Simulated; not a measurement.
**Band gap of SnF4 (I4/mmm) from density functionals to GW**

Aim: the gap of SnF4 (I4/mmm) at several levels of theory on one structure, with the time that each takes.

Method: density functionals, hybrids and G0W0, plane waves, PAW.

## Step 1: The structure

The structure is tetragonal, space group I4/mmm (No. 139). The conventional cell has a = 4.050 Å, b = 4.050 Å, c = 7.930 Å, α = 90.00°, β = 90.00°, γ = 90.00°. Sn has 6 F at 1.88 to 2.02 Å nearest. F has 1 Sn at 1.88 Å nearest. F has 2 Sn at 2.02 Å nearest. Farther neighbours and most contacts between anions are not listed.

The cell and positions come from the Crystallography Open Database and are kept as given unless a step says otherwise. The default PAW set here is soft_2. Its files were made with PBE.

## Step 2: LDA on the 8×8×8 mesh

This step: DFT, LDA, plane waves, PAW.

input.yaml

```yaml
crystal:
  lattice:
    - [-2.025, 2.025, 3.965]
    - [2.025, -2.025, 3.965]
    - [2.025, 2.025, -3.965]
  atoms:
    - { symbol: Sn, position: [0.0, 0.0, 0.0] }
    - { symbol: F, position: [0.237, 0.237, 0.0] }
    - { symbol: F, position: [0.763, 0.763, 0.0] }
    - { symbol: F, position: [0.5, 0.0, 0.5] }
    - { symbol: F, position: [0.0, 0.5, 0.5] }
kpoints:
  mp_grid: { grid: [8, 8, 8] }
  band_path:
    path:
      - [0.0, 0.0, 0.0]
      - [0.0, 0.0, 0.5]
      - [0.25, 0.25, 0.25]
      - [0.0, 0.5, 0.0]
      - [0.5, 0.5, -0.5]
      - [0.3152084205, 0.6847915795, -0.3152084205]
      - [-0.3152084205, 0.3152084205, 0.3152084205]
      - [-0.1304168409, 0.1304168409, 0.5]
    npoints: 1
hamiltonian:
  xc: lda
scf:
  occupations: { method: fixed }
  n_extra_bands: 5
output:
  forces: true
  stress: true
  eigenvalues: true
```

The run is started by

```bash
dft run input.yaml --threads 3 --pin off --max-ram 64512MiB --backend cuda --events-out ev --progress --plain --runs-dir out --devices 1 --max-vram 24GiB  # rebuilt from the run's record
```

Numbers of over 12 decimals in the logs are rounded to 6 here.

Log:

```text
scf.n_extra_bands = 5 over 21 filled bands (N_el = 42.0): the run solves 26 bands
GPUs: using 1 of 1 available (devices: 1).
Engine: dft, x86_64-unknown-linux-gnu
Pseudopotentials: kind: paw
Pseudopotential: Sn, paw, valence charge 14, recommended cutoff 420 eV (normal), Sn.paw
Pseudopotential: F, paw, valence charge 7, recommended cutoff 420 eV (normal), F.paw
Functional definition: SPW92
  exchange = slater_x
  correlation = pw_c
device memory: the entry about to start is reckoned to put 2.3 GiB on a device that reports 51.2 GiB free (of which the cap on the GPU budget leaves the run 24.0 GiB)
GPU FFT provider: cuFFT
GPU libraries: cuBLAS 13.8.2, cuFFT 12.4.0, cuSOLVER 12.3.4
Crystal: 5 atoms, lattice volume = 65.036 Å³
Basis set: ecut = 420 eV, 1273 PW (Γ)
Bands: 26, of which v1, the nominal top of the filled ones, is band 21 counted from 1 (20 counted from 0)
Symmetry: 16 space group operations
Space group: I4/mmm (ITA 139), of the structure as read, at distance tolerance 4.0e-5 Å
k-points: 59 of 512
Non-local potential: Sn, projectors of the file, l = 0: 2, l = 1: 2, l = 2: 2, l = 3: 2
Non-local potential: F, projectors of the file, l = 0: 2, l = 1: 2, l = 2: 1
PAW form: soft (Blöchl's): semilocal exchange-correlation on the pseudo side does not see the compensation charge
PAW frozen core: Sn, regenerated for the run's functional, and the local potential with it (the file was generated under x = pbe(κ = 0.804, μ = 0.219515), c = pbe(β = 0.066725))
PAW frozen core: F, regenerated for the run's functional, and the local potential with it (the file was generated under x = pbe(κ = 0.804, μ = 0.219515), c = pbe(β = 0.066725))
PAW one-centre angular grid: Sn, 590 points (default); XC on 64 Gauss nodes
PAW one-centre angular grid: F, 110 points (default); XC on 64 Gauss nodes
Initial density: superposition of atomic densities (neutral atoms: chi_scale 0, normalization atom), corrected by the library's trained network
Initial wavefunctions: pseudopotential atomic-orbital guess
GPU buffer pool allocated for 46656 grid points (all kernels)
GPU transforms: local potential and band sums: pruned to the plane-wave sphere, on 36×36×36
Functional: x = slater, c = lda
SCF iter   1: F=—  HF=-9055.206258 eV  |F-HF|=—  |Δ(HF+E_count)|=         —  Δρ=2.12e-2  dr2=2.00e-1  ethr=1.77e-3  ⟨swp⟩=4.1  Hψ=6594  notcnv=0  defer=170
preconditioner: auto → none  [insulator: Δε(μ)=3.167 eV  Ē_g=20.064 eV  n_scr=14 (ndim 8)  ℏωp=29.8 eV  f_vac=0.107  ε∞_Penn≈3.2]
SCF iter   2: F=—  HF=-9055.156029 eV  |F-HF|=—  |Δ(HF+E_count)|=   5.02e-2  Δρ=1.02e-2  dr2=3.21e-2  ethr=4.77e-4  ⟨swp⟩=2.2  Hψ=3251  notcnv=0  defer=165
SCF iter   3: F=—  HF=-9055.144900 eV  |F-HF|=—  |Δ(HF+E_count)|=   1.11e-2  Δρ=2.00e-3  dr2=1.14e-3  ethr=7.63e-5  ⟨swp⟩=2.2  Hψ=2375  notcnv=0  defer=174
SCF iter   4: F=—  HF=-9055.144614 eV  |F-HF|=—  |Δ(HF+E_count)|=   2.86e-4  Δρ=1.02e-3  dr2=4.62e-4  ethr=2.71e-6  ⟨swp⟩=2.6  Hψ=2732  notcnv=0  defer=176
SCF iter   5: F=—  HF=-9055.144542 eV  |F-HF|=—  |Δ(HF+E_count)|=   7.21e-5  Δρ=2.40e-4  dr2=1.90e-5  ethr=1.10e-6  ⟨swp⟩=2.0  Hψ=2183  notcnv=0  defer=176
SCF iter   6: F=—  HF=-9055.144591 eV  |F-HF|=—  |Δ(HF+E_count)|=   4.93e-5  Δρ=3.42e-5  dr2=2.99e-7  ethr=4.53e-8  ⟨swp⟩=2.6  Hψ=2657  notcnv=0  defer=60
SCF iter   7: F=-9055.144591 eV  HF=-9055.144591 eV  |F-HF|=4.46e-8  |Δ(HF+E_count)|=   6.32e-8  Δρ=1.09e-5  dr2=5.46e-8  ethr=2.38e-10  ⟨swp⟩=10.3  Hψ=8034  notcnv=0
SCF 1 converged in 7 iterations: F = -9055.144591 eV  dr2 = 5.46e-8
[...]
device memory: the entry about to start is reckoned to put 1.3 GiB on a device that reports 49.5 GiB free (of which the cap on the GPU budget leaves the run 24.0 GiB)
NSCF: frozen V_eff on 8 k-points
SCF converged after 7 iterations
Free energy (F): -9055.144591 eV
Harris-Foulkes:  -9055.144591 eV  (|F-HF|=4.46e-8)
Internal energy: -9055.144591 eV  (E = F + TS)
E sigma→0 (E₀):  -9055.144591 eV
Fermi energy:    2.295313 eV
--- Per-component energies (eV) ---
  E_band       = -311.344749
  E_kinetic    = 1008.706186
  E_local      = -3443.162189  (includes V_loc(G=0)·N_el)
  E_nonlocal   = 278.977010
  E_hartree    = 1491.773583
  E_xc         = -684.687087
  E_vxc        = -495.446792  (∫ρ·V_xc dr)
  E_paw        = -4758.396297  (= ΣΔE_a)
  E_vpaw       = -643.983291  (= ΣTr[D̂ρ^β])
  E_aug_tail   = 0.008153  (compensation charges beyond the density's cutoff)
  E_ewald      = -2949.241856
  E_core_change = 0.877905  (= ΣΔE_core)
  E_smearing   = -0.000000  (= −TS)
  E_closure    = -0.000000  (closes the sum)
  Σ components = -9055.144591   (vs F -9055.144591, Δ=0.00e0)
--- Forces (eV/Å), atoms counted from 1 ---
  atom   1  Sn    -0.00000000     0.00000000     0.00000000
  atom   2  F     -0.00000000    -0.00000000     0.06044899
  atom   3  F      0.00000000     0.00000000    -0.06044899
  atom   4  F     -0.00000000    -0.00000000     0.00000000
  atom   5  F     -0.00000000    -0.00000000     0.00000000
  max |Σ_I F_I| component: 2.08e-17 eV/Å
--- Stress (GPa, compression-positive) ---
       -0.609745       0.000000       0.000000
        0.000000      -0.609745      -0.000000
        0.000000       0.000000      -1.404753
  P = ⅓ Tr σ = -0.8747 GPa (-8.747 kbar)
--- Band table (eV; the first three rows and the last of 59) ---
  k-point 0: bands = [... 17 lower, 1.0469, 1.0522, 2.0490, 2.0490, 5.6212, 13.6513, 14.8065, 14.8065, ... 1 higher]
  k-point 1: bands = [... 17 lower, 1.2084, 1.2145, 1.7617, 2.0538, 6.1099, 13.7691, 14.2160, 14.8156, ... 1 higher]
  k-point 2: bands = [... 17 lower, 1.1991, 1.4530, 1.6374, 2.0565, 7.3170, 12.8569, 13.4838, 14.6159, ... 1 higher]
  k-point 58: bands = [... 17 lower, 1.2332, 1.2332, 2.1330, 2.1330, 6.8191, 12.5204, 14.5277, 15.3158, ... 1 higher]
```

Wall time 13 s (1 × NVIDIA H100 80GB HBM3 (shared by 3 runs) with 3 threads of AMD EPYC 7R13 (Zen 3), shared host); peak memory 0.94 GiB; 19 s of CPU time.

In the SCF lines HF is the Harris–Foulkes energy and dr2 the Hartree energy of the density residual, in eV; the loop may stop once dr2 is under the threshold and the program's other checks hold. Hψ counts applications of the Hamiltonian.

This step gave:

```
pressure             : -0.8747 GPa
gap                  : 3.326 eV
valence top at       : X
conduction bottom at : Γ
least direct gap     : 3.572 eV
```

Over mesh and listed points the gap is 3.326 eV, from k = (0.000, 0.000, 0.500) to k = Γ. The least direct gap found is 3.572 eV, at k = Γ.

## Step 3: PBE on the 8×8×8 mesh

Levels along a band path and on the mesh show where this functional puts the band edges.

This step: DFT, PBE, plane waves, PAW.

input.yaml

```yaml
crystal:
  lattice:
    - [-2.025, 2.025, 3.965]
    - [2.025, -2.025, 3.965]
    - [2.025, 2.025, -3.965]
  atoms:
    - { symbol: Sn, position: [0.0, 0.0, 0.0] }
    - { symbol: F, position: [0.237, 0.237, 0.0] }
    - { symbol: F, position: [0.763, 0.763, 0.0] }
    - { symbol: F, position: [0.5, 0.0, 0.5] }
    - { symbol: F, position: [0.0, 0.5, 0.5] }
kpoints:
  mp_grid: { grid: [8, 8, 8] }
  band_path:
    path:
      - [[0.0, 0.0, 0.0], [1.140690938107e-17, -1.140690938107e-17, 0.5], [0.25, 0.25, 0.25], [1.330369694729e-17, 0.5, -1.330369694729e-17], [0.0, 0.0, 0.0], [0.5, 0.5, -0.5], [0.3152084204634, 0.6847915795366, -0.3152084204634]]
      - [[-0.3152084204634, 0.3152084204634, 0.3152084204634], [0.0, 0.0, 0.0]]
      - [[1.140690938107e-17, -1.140690938107e-17, 0.5], [-0.1304168409268, 0.1304168409268, 0.5]]
      - [[0.5, 0.5, -0.1304168409268], [0.5, 0.5, -0.5]]
    npoints: 10
hamiltonian:
  xc: pbe
scf:
  occupations: { method: fermi_dirac, width: 0.02 }
  n_extra_bands: 5
output:
  forces: true
  stress: true
  eigenvalues: true
  write_density: true
  write_potential: true
  elf: true
  volumetric_format: npy
```

Log:

```text
[...]
GPUs: using 1 of 1 available (devices: 1).
[...]
GPU FFT provider: cuFFT
GPU libraries: cuBLAS 13.8.2, cuFFT 12.4.0, cuSOLVER 12.3.4
Crystal: 5 atoms, lattice volume = 65.036 Å³
Basis set: ecut = 420 eV, 1273 PW (Γ), exchange–correlation on 72×72×72 points (8 copies of the dense FFT grid, shifted against one another)
Bands: 26, of which v1, the nominal top of the filled ones, is band 21 counted from 1 (20 counted from 0)
Symmetry: 16 space group operations
[...]
k-points: 59 of 512
[...]
GPU buffer pool allocated for 46656 grid points (all kernels)
[...]
SCF iter   1: F=—  HF=-9258.210933 eV  |F-HF|=—  |Δ(HF+E_count)|=         —  Δρ=2.22e-3  dr2=2.96e-3  ethr=1.77e-3  ⟨swp⟩=6.3  Hψ=7493  notcnv=0
[...]
--- Forces (eV/Å), atoms counted from 1 ---
  atom   1  Sn    -0.00000000     0.00000000    -0.00000000
  atom   2  F     -0.00000000     0.00000000     0.64932809
  atom   3  F     -0.00000000     0.00000000    -0.64932809
  atom   4  F     -0.00000000     0.00000000     0.00000000
  atom   5  F      0.00000000     0.00000000     0.00000000
  max |Σ_I F_I| component: 2.22e-16 eV/Å
--- Stress (GPa, compression-positive) ---
        8.354946       0.000000       0.000000
        0.000000       8.354946       0.000000
        0.000000      -0.000000       8.669534
  P = ⅓ Tr σ = 8.4598 GPa (84.598 kbar)
--- Band table (eV; the first three rows and the last of 59) ---
  k-point 0: bands = [... 17 lower, 1.5009, 1.5009, 2.4672, 2.4672, 6.2662, 14.5108, 15.5800, 15.5800, ... 1 higher]
  k-point 1: bands = [... 17 lower, 1.6467, 1.6634, 2.1954, 2.4719, 6.7505, 14.5933, 14.9786, 15.6221, ... 1 higher]
  k-point 2: bands = [... 17 lower, 1.6561, 1.8751, 2.0720, 2.4746, 7.9614, 13.6032, 14.2412, 15.3771, ... 1 higher]
  k-point 58: bands = [... 17 lower, 1.6689, 1.6689, 2.5485, 2.5485, 7.4451, 13.2866, 15.4129, 16.0791, ... 1 higher]
[key lines of the parts left out:]
SCF converged after 7 iterations
Free energy (F): -9258.211895 eV
Fermi energy:    4.504376 eV
```

Run time: 11 s. Hardware: 1 × NVIDIA H100 80GB HBM3 (shared by 3 runs) with 3 threads; peak memory 0.97 GiB; 6.1 s of CPU time.

This step gave:

| Item | Value |
| --- | --- |
| pressure | 8.460 GPa |
| filled bands | 21 |
| gap | 3.561 eV |
| valence top at | X |
| conduction bottom at | Γ |
| least direct gap | 3.799 eV |

Over mesh and path the gap is 3.561 eV, from k = (0.000, 0.000, 0.500) to k = Γ. The least direct gap found is 3.799 eV, at k = Γ. The pressure in this cell is 8 GPa; the cell is kept. PBE against LDA: 3.561 − 3.326 = +0.235 eV, with the same mesh, files and cutoff, and both edges at the same k points.

## Step 4: PBE+SOC on the 8×8×8 mesh

This run has two-component orbitals with spin-orbit coupling.

This step: DFT, PBE with spin-orbit coupling, plane waves, PAW.

input.yaml, the sections that differ from step 3:

```yaml
kpoints:
  mp_grid: { grid: [8, 8, 8] }
  band_path:
    path:
      - [0.0, 0.0, 0.0]
      - [0.0, 0.0, 0.5]
      - [0.25, 0.25, 0.25]
      - [0.0, 0.5, 0.0]
      - [0.5, 0.5, -0.5]
      - [0.3152084205, 0.6847915795, -0.3152084205]
      - [-0.3152084205, 0.3152084205, 0.3152084205]
      - [-0.1304168409, 0.1304168409, 0.5]
    npoints: 1
scf:
  occupations: { method: fixed }
  n_extra_bands: 10
magnetization:
  noncollinear: true
  spin_orbit: true
output:
  forces: true
  stress: true
  eigenvalues: true
# crystal, hamiltonian: as in step 3
```

Log:

```text
[...]
GPUs: using 1 of 1 available (devices: 1).
[...]
non-collinear run that drives no moment, with spin-orbit: no starting moment large enough to seed its density (crystal.atoms[].spin), no starting occupations that ask for one, no magnetisation constraint and no magnetic field, so the semilocal B_xc is pinned to zero
[...]
k-point 0: bands = [... 38 lower, 2.4432, 2.4432, 2.4869, 2.4869, 6.2689, 6.2689, 14.5118, 14.5118, ... 6 higher]
  k-point 1: bands = [... 38 lower, 2.1916, 2.1916, 2.4713, 2.4713, 6.7525, 6.7525, 14.5630, 14.5630, ... 6 higher]
  k-point 2: bands = [... 38 lower, 2.0717, 2.0717, 2.4728, 2.4728, 7.9607, 7.9607, 13.5105, 13.5105, ... 6 higher]
  k-point 58: bands = [... 38 lower, 2.5229, 2.5229, 2.5700, 2.5700, 7.4487, 7.4487, 13.2707, 13.2707, ... 6 higher]
[key lines of the parts left out:]
SCF converged after 8 iterations
Magnetization: |M| = 0.0000 μB,  M = (+0.0000, +0.0000, +0.0000) μB
Free energy (F): -9260.347493 eV
Fermi energy:    2.703999 eV
P = ⅓ Tr σ = 8.4357 GPa (84.357 kbar)
```

It took 5.7 s on 1 × NVIDIA H100 80GB HBM3 (shared by 3 runs) with 3 threads; peak memory 0.99 GiB; 9.3 s of CPU time.

Numbers from this step:

```yaml
pressure: 8.436 GPa
gap: 3.565 eV
valence_top_at: X
conduction_bottom_at: Γ
least_direct_gap: 3.782 eV
```

Over mesh and listed points the gap is 3.565 eV, from k = (0.000, 0.000, 0.500) to k = Γ. The least direct gap found is 3.782 eV, at k = Γ. The pressure in this cell is 8 GPa; the cell is kept. PBE+SOC against PBE: 3.565 − 3.561 = +0.004 eV, with the same mesh, set of files (read in its fully relativistic form for the spin-orbit run) and cutoff, and both edges at the same k points. The spin-orbit run sees mesh and listed points alone, so its gap is an upper bound: the coupling can move an edge off these points, and the change over the zone, its sign included where it is small, is not known.

## Step 5: r2SCAN on the 8×8×8 mesh

r2SCAN is a meta-GGA: it depends on the kinetic-energy density as well as on the density and its gradient.

This step: DFT, r2SCAN, plane waves, PAW.

input.yaml: that of step 4 with these lines changed.

```diff
@@ -25,9 +25,6 @@
 hamiltonian:
-  xc: pbe
+  xc: r2scan
 scf:
   occupations: { method: fixed }
-  n_extra_bands: 10
-magnetization:
-  noncollinear: true
-  spin_orbit: true
+  n_extra_bands: 5
 output:
@@ -36 +33,5 @@
   eigenvalues: true
+  write_density: true
+  write_potential: true
+  elf: true
+  volumetric_format: npy
```

Log:

```text
[...]
GPUs: using 1 of 1 available (devices: 1).
[...]
GPU FFT provider: cuFFT
GPU libraries: cuBLAS 13.8.2, cuFFT 12.4.0, cuSOLVER 12.3.4
Crystal: 5 atoms, lattice volume = 65.036 Å³
Basis set: ecut = 500 eV, 1663 PW (Γ), exchange–correlation on 144×144×144 points (64 copies of the dense FFT grid, shifted against one another)
[...]
k-point 0: bands = [... 17 lower, 0.8891, 0.8891, 1.8615, 1.8615, 6.4187, 14.7593, 16.0627, 16.0627, ... 1 higher]
  k-point 1: bands = [... 17 lower, 1.0221, 1.0534, 1.5964, 1.8667, 6.9157, 14.8852, 15.4348, 16.0505, ... 1 higher]
  k-point 2: bands = [... 17 lower, 1.0629, 1.2397, 1.4650, 1.8709, 8.1730, 14.0100, 14.6291, 15.8281, ... 1 higher]
  k-point 58: bands = [... 17 lower, 1.0437, 1.0437, 1.9432, 1.9432, 7.6577, 13.5396, 15.5728, 16.5948, ... 1 higher]
[key lines of the parts left out:]
SCF converged after 7 iterations
Free energy (F): -9279.167416 eV
Fermi energy:    2.101745 eV
P = ⅓ Tr σ = 2.1433 GPa (21.433 kbar)
```

It took 4.6 s on 1 × NVIDIA H100 80GB HBM3 (shared by 3 runs) with 3 threads; peak memory 1.1 GiB.

Numbers from this step:

| Quantity | Value |
| --- | --- |
| pressure | 2.143 GPa |
| gap | 4.317 eV |
| valence top at | X |
| conduction bottom at | Γ |
| least direct gap | 4.557 eV |

Over mesh and listed points the gap is 4.317 eV, from k = (0.000, 0.000, 0.500) to k = Γ. The least direct gap found is 4.557 eV, at k = Γ. r2SCAN against PBE: 4.317 − 3.561 = +0.756 eV. The runs also differ in plane-wave cutoff (420 eV and 500 eV), so how much of this comes from the functional alone is not known.

## Step 6: HSE06 on the 6×6×6 mesh

HSE06 mixes in a quarter of exact exchange at short range.

This step: DFT, HSE06, plane waves, PAW.

input.yaml: that of step 5 with these lines changed.

```diff
@@ -12,3 +12,3 @@
 kpoints:
-  mp_grid: { grid: [8, 8, 8] }
+  mp_grid: { grid: [6, 6, 6] }
   band_path:
@@ -25,3 +25,3 @@
 hamiltonian:
-  xc: r2scan
+  xc: hse06
 scf:
```

Log:

```text
[...]
--- Band table (eV; the first three rows and the last of 30) ---
  k-point 0: bands = [... 17 lower, -0.2924, -0.1884, 0.7345, 0.7345, 6.7323, 15.1188, 16.4975, 16.4975, ... 1 higher]
  k-point 1: bands = [... 17 lower, -0.0734, 0.0032, 0.2987, 0.7413, 7.6082, 15.3249, 15.3975, 16.4981, ... 1 higher]
  k-point 2: bands = [... 17 lower, 0.0246, 0.1955, 0.6294, 0.7280, 9.6641, 13.3289, 14.4836, 15.5027, ... 1 higher]
  k-point 29: bands = [... 17 lower, -0.1190, -0.1190, 0.8042, 0.8042, 8.0152, 13.9195, 15.9167, 17.0694, ... 1 higher]
[key lines of the parts left out:]
Free energy (F): -9261.722465 eV
Fermi energy:    0.968101 eV
P = ⅓ Tr σ = 2.6547 GPa (26.547 kbar)
```

The job ended after 32 s (1 × NVIDIA H100 80GB HBM3 (shared by 3 runs) with 3 threads; peak memory 3 GiB; 62 s of CPU time).

Numbers from this step:

- gap: 5.764 eV
- valence top at: X
- conduction bottom at: Γ
- least direct gap: 5.998 eV
- exact-exchange fraction: 0.25

Over mesh and listed points the gap is 5.764 eV, from k = (0.000, 0.000, 0.500) to k = Γ. The least direct gap found is 5.998 eV, at k = Γ. HSE06 against PBE: 5.764 − 3.561 = +2.203 eV. The runs also differ in mesh (8×8×8 and 6×6×6), so how much of this comes from the functional alone is not known. The program's warnings for this run: stress exchange threshold loose; stress scf threshold loose.

[end of part 1 of 2]

[Paths, hosts, dates, memory and timing lines, banners, echoed tables and standing remarks are left out of the program output.]

[Logs are printed without paths, hosts, clocks, repeated set-up lines and the standing remarks that a program may print on its own settings, such as how far it seeks lower states.]

[Runs of the session that timed out or met a known fault of the program may be left out.]

[Cells called generated may have been cut or substituted from an entry of the Crystallography Open Database or the Materials Project.]

[Hosts, paths, dates, database ids (printed as entryN), source tags and the programs' standing remarks are cut or masked in the printed files.]

[Where an RPA ε∞ is given, it is that of the G0W0 mesh and is not shown converged in it. Names of k-points follow the symmetry that the program found, which can be lower than the space group named. Band edges on a path are those of the sampled points; other points can move an edge, and change direct to indirect where valleys lie close.]

[Hybrid gaps are those of their k-mesh and are not shown converged in it.]
